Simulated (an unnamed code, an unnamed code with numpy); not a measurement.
# PbSe: band edges against volume, part 4 of 4

Aim: follow the gap, extrema and masses of PbSe with volume. The cell was relaxed beforehand at this level; its volume lies 9.2 % under that of the starting entry.

unnamed code; DFT LDA, scalar-relativistic, plane waves, PAW.

So far, gap (eV): step 5 (effective masses, V/V0 1.06) 0.663; step 8 (V/V0 1.03) 0.610; step 11 (V/V0 0.97) 0.497; step 14 (V/V0 0.94) 0.442; step 17 (V/V0 0.9) 0.375.

### Step 18. Another volume, V/V0 0.85

The next volume of the series.

The cell differs from the one that the last finished run ended in (a 5.905 → 5.866 Å, b 5.905 → 5.866 Å, c 4.275 → 4.138 Å, γ 139.8 → 140.4°).

File input.yaml:

```yaml
crystal:
  lattice:
    - [1.9874187233, -5.5195874768, 0.0]
    - [1.9874187233, 5.5195874768, 0.0]
    - [0.0, 0.0, 4.1378172562]
  atoms:
    - { symbol: Pb, position: [0.626348354, 0.373651646, 0.75] }
    - { symbol: Pb, position: [0.373651646, 0.626348354, 0.25] }
    - { symbol: Se, position: [0.8665900191, 0.1334099809, 0.75] }
    - { symbol: Se, position: [0.1334099809, 0.8665900191, 0.25] }
kpoints:
  mp_grid: { grid: [8, 8, 6] }
hamiltonian:
  xc: lda
scf:
  occupations: { method: gaussian, width: 0.02 }
output:
  forces: true
  stress: true
  eigenvalues: true
  write_density: true
  write_potential: true
  elf: true
  volumetric_format: npy
relax:
  adjacent_minimum: "off"
  f_tol: 0.001
  max_steps: 60
  cell: { stress_tol: 0.02, fix: [volume] }
```

The run is started by

```
dft run input.yaml --threads 4 --pin off --max-ram 8192MiB --backend cpu --events-out ev --progress --plain --runs-dir out
```

Numbers of over 12 decimals in the logs are rounded to 6 here.

Log:

```text
[...]
Crystal: 4 atoms, lattice volume = 90.781 Å³
Basis set: ecut = 420 eV, 1757 PW (Γ)
Bands: 36, of which v1, the nominal top of the filled ones, is band 30 counted from 1 (29 counted from 0)
Symmetry: 8 space group operations
[...]
k-points: 84 of 384
[...]
--- Relaxed structure (7 steps of the walk, 6 accepted, 1 SCFs on fresh bases) ---
[...]
cell:  # Å, volume = 90.7815 Å³
    - [1.987745, -5.417983, 0.0]
    - [1.987745, 5.417983, 0.0]
    - [0.0, 0.0, 4.214722]
  atoms:
    - { symbol: Pb, position: [0.618899, 0.381101, 0.750000] }
    - { symbol: Pb, position: [0.381101, 0.618899, 0.250000] }
    - { symbol: Se, position: [0.870533, 0.129467, 0.750000] }
    - { symbol: Se, position: [0.129467, 0.870533, 0.250000] }
[key lines of the parts left out:]
SCF converged after 4 iterations
Free energy (F): -33972.648492 eV
Fermi energy:    12.472072 eV
P = ⅓ Tr σ = 11.8898 GPa (118.898 kbar)
```

Wall time 29 s (4 threads of Arm Neoverse V2, shared host); peak memory 0.56 GiB.

The relaxation ends with a largest force component of 9.4e-5 eV/Å.

### Step 19. Bands over the whole zone, band mesh 12×12×10, V/V0 0.85

File input.yaml:

```yaml
crystal:
  lattice:
    - [1.9877454283, -5.4179827531, 0.0]
    - [1.9877454283, 5.4179827531, 0.0]
    - [0.0, 0.0, 4.214721887]
  atoms:
    - { symbol: Pb, position: [0.6188991675, 0.3811008325, 0.75] }
    - { symbol: Pb, position: [0.3811008325, 0.6188991675, 0.25] }
    - { symbol: Se, position: [0.8705329351, 0.1294670649, 0.75] }
    - { symbol: Se, position: [0.1294670649, 0.8705329351, 0.25] }
kpoints:
  mp_grid: { grid: [8, 8, 6] }
  band_path:
    path:
      - [[0.0, 0.0, 0.0], [-0.5, 0.5, 0.0], [-0.2836501, 0.7163499, 0.0]]
      - [[0.2836501, 0.2836501, 0.0], [0.0, 0.0, 0.0], [0.0, 0.0, 0.5], [0.2836501, 0.2836501, 0.5]]
      - [[-0.2836501, 0.7163499, 0.5], [-0.5, 0.5, 0.5], [-0.5, 0.5, 0.0]]
      - [[0.0, 0.0, 0.0], [0.0, 0.5, 0.0], [0.0, 0.5, 0.5], [0.0, 0.0, 0.5], [-0.5, 0.5, 0.5]]
    npoints: 8
hamiltonian:
  xc: lda
scf:
  occupations: { method: gaussian, width: 0.01 }
  n_extra_bands: 10
output:
  eigenvalues: true
  boltztrap: { nscf_kmesh: [12, 12, 10] }
checkpoint:
  read: start.run
  write: ck
  compress: false
  write_wavefunctions: false
  write_every: 100000
```

Log:

```text
[...]
Crystal: 4 atoms, lattice volume = 90.781 Å³
Basis set: ecut = 420 eV, 1767 PW (Γ)
Bands: 40, of which v1, the nominal top of the filled ones, is band 30 counted from 1 (29 counted from 0)
Symmetry: 8 space group operations
[...]
k-points: 84 of 384
[...]
--- Band table (eV; the first three rows and the last of 84) ---
  k-point 0: bands = [... 26 lower, 9.3378, 9.3744, 10.0761, 10.9477, 16.0844, 16.1332, 17.1917, 17.5009, ... 6 higher]
  k-point 1: bands = [... 26 lower, 9.5829, 9.6274, 10.4920, 10.7320, 15.6849, 16.2602, 16.2824, 16.6233, ... 6 higher]
  k-point 2: bands = [... 26 lower, 10.2141, 10.2685, 11.1227, 11.3695, 14.1834, 14.6335, 14.7211, 14.9303, ... 6 higher]
  k-point 83: bands = [... 26 lower, 11.0866, 11.0866, 11.1706, 11.1706, 13.5847, 13.5847, 15.0428, 15.0428, ... 6 higher]
[key lines of the parts left out:]
SCF converged after 3 iterations
Free energy (F): -33972.648492 eV
Fermi energy:    12.472071 eV
```

It took 11 s on 4 threads; peak memory 0.66 GiB.

### Step 20. Effective masses, V/V0 0.85

input.yaml, the sections that differ from step 19:

```yaml
kpoints:
  mp_grid: { grid: [8, 8, 6] }
output:
  eigenvalues: true
  eigenstates:
    kpoints:
      - [0.16211777, 0.383907217, 0.0]
      - [0.164648646, 0.386438093, 0.0]
      - [0.15521938, 0.390805607, 0.0]
      - [0.16211777, 0.383907217, 0.005366351]
      - [0.159029471, 0.390574715, 0.0]
      - [0.168785268, 0.380818918, 0.0]
      - [0.16390737, 0.385696816, 0.003794583]
      - [0.16390737, 0.385696816, -0.003794583]
      [... 257 more points cut here ...]
# crystal, hamiltonian, scf, checkpoint: as in step 19
```

Log:

```text
[...]
Crystal: 4 atoms, lattice volume = 90.781 Å³
Basis set: ecut = 420 eV, 1767 PW (Γ)
Bands: 40, of which v1, the nominal top of the filled ones, is band 30 counted from 1 (29 counted from 0)
Symmetry: 8 space group operations
[...]
k-points: 84 of 384
[...]
--- Band table (eV; the first three rows and the last of 84) ---
  k-point 0: bands = [... 26 lower, 9.3378, 9.3744, 10.0761, 10.9477, 16.0844, 16.1332, 17.1917, 17.5009, ... 6 higher]
  k-point 1: bands = [... 26 lower, 9.5829, 9.6274, 10.4920, 10.7320, 15.6849, 16.2602, 16.2824, 16.6233, ... 6 higher]
  k-point 2: bands = [... 26 lower, 10.2141, 10.2685, 11.1227, 11.3695, 14.1834, 14.6335, 14.7211, 14.9303, ... 6 higher]
  k-point 83: bands = [... 26 lower, 11.0866, 11.0866, 11.1706, 11.1706, 13.5847, 13.5847, 15.0428, 15.0428, ... 6 higher]
[key lines of the parts left out:]
SCF converged after 3 iterations
Free energy (F): -33972.648492 eV
Fermi energy:    12.472071 eV
```

Wall time 10 s (4 threads); peak memory 0.69 GiB.

At V/V0 = 0.85 the gap is 0.31 eV, from k = (0.2, 0.19, 0) to k = (0.16, -0.62, 0), against 0.38 eV (Γ–Σ0 at 0.71 to Γ–Σ0 at 0.72) at 0.9.

### Step 21. The series

This step: DFT LDA, scalar-relativistic, plane waves, PAW (unnamed code with numpy post-processing).

Series, by row:

```
V/V0  pressure (GPa)  gap (eV)             VBM             CBM  electron conductivity mass (m_e)  hole conductivity mass (m_e)
1.06           -1.95    0.6633         general  Γ-SIGMA_0 0.75                             0.114                         0.147
1.03           -1.14    0.6097  Γ-SIGMA_0 0.74  Γ-SIGMA_0 0.75                             0.105                         0.142
0.97            1.49    0.4966  Γ-SIGMA_0 0.73  Γ-SIGMA_0 0.73                            0.0891                          0.12
0.94            3.36    0.4422  Γ-SIGMA_0 0.72  Γ-SIGMA_0 0.73                            0.0818                         0.109
 0.9            6.55     0.375  Γ-SIGMA_0 0.71  Γ-SIGMA_0 0.72                            0.0723                        0.0934
0.85           11.89    0.3097  Γ-SIGMA_0 0.69         general                            0.0629                         0.079
```

Table of gap by pressure:

```
pressure (GPa)  gap (eV)
         -1.95     0.663
         -1.14     0.610
          1.49     0.497
          3.36     0.442
          6.55     0.375
         11.89     0.310
```

### Step 22. What came out

- V/V0, first and last: 1.06 and 0.85
- pressure (GPa), first and last: -1.95 and 11.89
- gap (eV), first and last: 0.6633 and 0.3097
- VBM, first and last: general and Γ-SIGMA_0 0.69
- CBM, first and last: Γ-SIGMA_0 0.75 and general
- electron conductivity mass (m_e), first and last: 0.114 and 0.0629
- hole conductivity mass (m_e), first and last: 0.147 and 0.079

What this shows: The conduction-band minimum moves to another point within the series. The gap narrows with pressure over the whole range. A real crystal may change phase within this range. Semilocal functionals usually give gaps that are too small, and light masses that are too light along with them. Spin–orbit coupling is left out, which can shift and split bands of the heavier elements. Principal masses come from a fit over all directions and scatter against single directions by up to about 15 % where the bands are not parabolic.

[Launcher and loader lines and one remark on files are left out of these logs.]

[Logs are printed without paths, hosts, clocks, repeated set-up lines and the standing remarks that a program may print on its own settings, such as how far it seeks lower states.]

[Hosts, paths, dates, database ids (printed as entryN), source tags and the programs' standing remarks are cut or masked in the printed files.]
